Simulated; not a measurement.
# ZnSe (Stilleite, F-43m): modes against uniaxial strain along [001], part 2 of 2

Wanted: the shifts of the zone-centre modes of ZnSe (Stilleite, F-43m) with strain.

DFT PBE, scalar-relativistic, plane waves, PAW; PAW set soft_1.

So far, highest optical mode at the zone centre (no LO-TO term) (cm⁻¹): step 4 (zone-centre response at rest) 195; step 6 (strain 4 %) 191.

## Step 8: Zone-centre modes of the member: uniaxial strain of -4 % along [001] (continued)

Transverse modes. Lines of the infrared spectrum (strongest = 100):

| position (cm⁻¹) | label | relative intensity |
| --- | --- | --- |
| 196 | B2 | 42 |
| 198 | E | 100 |

Without the LO-TO term the lowest optical mode is real, 195 cm⁻¹, and the highest lies at 198.5 cm⁻¹.

The log warns of the k mesh: “the force constants stand on the 12×12×12 k-mesh, whose period is 11.98 times the interband length at k = (0.0000, 0.0000, 0.0000), direct gap 1.062 eV, under 14: take them and everything formed from them as unconverged”. So the frequencies of this run count as unconverged too.

## Step 9: The series together

The members are set side by side, also those not shown above.

Stress is positive in compression; energies are extrapolated to zero smearing, and E0 is that at rest; the axis is the direction of the strain; the edges not held and the atoms are relaxed in each cell. State of the crystal along the series:

```
strain (%)  stress along the axis (GPa)  free strain along [100] (%)  free strain along [010] (%)  E - E0 (meV/atom)  gap on mesh (eV)  ε∞ along the axis  ε∞ across the axis, mean  ε0 along the axis  ε0 across the axis, mean  largest Born charge in size, a third of the trace (e)  top mode with the field, highest of q along x, y and z (cm⁻¹)
        -4                        1.725                        1.512                        1.512              5.336             1.062              7.235                     7.432              10.23                      10.9                                                   2.09                                                          240.3
        -3                        1.325                        1.124                        1.124              3.035             1.084              7.261                     7.406              10.35                     10.85                                                  2.091                                                          239.2
        -2                       0.9046                       0.7435                       0.7435              1.364             1.106               7.29                     7.385              10.47                     10.81                                                  2.094                                                            238
        -1                       0.4637                       0.3702                       0.3702             0.3495             1.128              7.324                      7.37              10.61                     10.78                                                  2.097                                                          236.7
         0                     0.007081                            0                            0                  0              1.15              7.362                     7.362              10.76                     10.76                                                    2.1                                                          235.3
         1                      -0.4768                      -0.3531                      -0.3531             0.3444             1.122              7.404                      7.36              10.93                     10.76                                                  2.105                                                          235.7
         2                      -0.9749                      -0.7026                      -0.7026                1.4             1.092              7.452                     7.364              11.11                     10.78                                                  2.111                                                          236.1
         3                        -1.49                       -1.044                       -1.044              3.177             1.059              7.503                     7.375              11.31                      10.8                                                  2.118                                                          236.2
         4                       -2.022                       -1.376                       -1.376              5.695             1.024              7.559                     7.394              11.52                     10.84                                                  2.124                                                          236.3
```

Without the LO-TO term; optical modes are counted from below at rest and tracked from member to member by their patterns, and modes that stay within 0.3 cm⁻¹ of each other stand once; labels, where given, are those at rest; the edges not held and the atoms are relaxed in each cell. Optical modes along the series:

```csv
strain (%),"optical mode 1 T2, doublet (cm⁻¹)","optical mode 2 T2, singlet (cm⁻¹)"
-4,198.5,195.5
-3,197.7,195.5
-2,196.8,195.3
-1,195.7,195
0,194.6,194.6
1,193.4,194
2,192.1,193.3
3,190.7,192.4
4,189.2,191.4
```

Value and slope at zero strain of a cubic (a lower polynomial where under five rows exist) through the rows within 2 % of rest. Slopes at rest:

| mode | frequency (cm⁻¹) | shift per percent of strain (cm⁻¹) | shift per GPa of compressive stress (cm⁻¹) |
| --- | --- | --- | --- |
| optical mode 1 T2, doublet | 194.6 | -1.17 | 2.49 |
| optical mode 2 T2, singlet | 194.6 | -0.49 | 1.05 |

## Step 10: Summary of results

```
members                                                          : 9
highest optical mode at the zone centre (no LO-TO term), at rest : 194.6 cm⁻¹
Young’s modulus along [001]                                      : 47.0 GPa
optical mode 1 T2, doublet, shift per percent                    : -1.17 cm⁻¹
optical mode 2 T2, singlet, shift per percent                    : -0.49 cm⁻¹
```

The stress changes by 0.47 GPa for each percent, a Young’s modulus of 47 GPa along [001]. For each percent the free edge responds with -0.36 %. The strain lowers the symmetry: the level at 194.6 cm⁻¹ splits, into 198.5 and 195.5 cm⁻¹ at -4 %. Within 2 % of rest optical mode 2 T2, singlet bends away from a straight line, so a single slope holds only near rest. The fastest shift in the table of slopes is -1.2 cm⁻¹ for each percent (optical mode 1 T2, doublet), or 2.5 cm⁻¹ for each GPa of compressive stress. For small strain, the measured shift of a line that Raman or infrared light can see, divided by its slope, estimates the stress, if the state of stress is of this kind. For infrared-active modes these slopes hold for the transverse lines; longitudinal ones carry the field and shift otherwise. With the field response the log warns that the k mesh is coarse for the force constants too, so the frequencies are to be taken as unconverged. These are harmonic frequencies at zero temperature: anharmonic shifts, linewidths and thermal expansion are left out. Only the zone centre was solved, so an instability at another wavevector cannot show here.

Wall times in the study that this comes from, which may hold more runs than are used here (PBE, ZnSe, 2 atoms, k-mesh 12×12×12, cutoff 420 eV), all on 4 threads of Arm Neoverse V2, shared host:

| run | runs | wall time |
| --- | --- | --- |
| cell relaxation | 6 | 13 s each |
| DFPT phonons | 7 | 3 to 3.1 min each |

[Logs are printed without paths, hosts, clocks, repeated set-up lines and the standing remarks that a program may print on its own settings, such as how far it seeks lower states.]

[Hosts, paths, dates, database ids (printed as entryN), source tags and the programs' standing remarks are cut or masked in the printed files.]
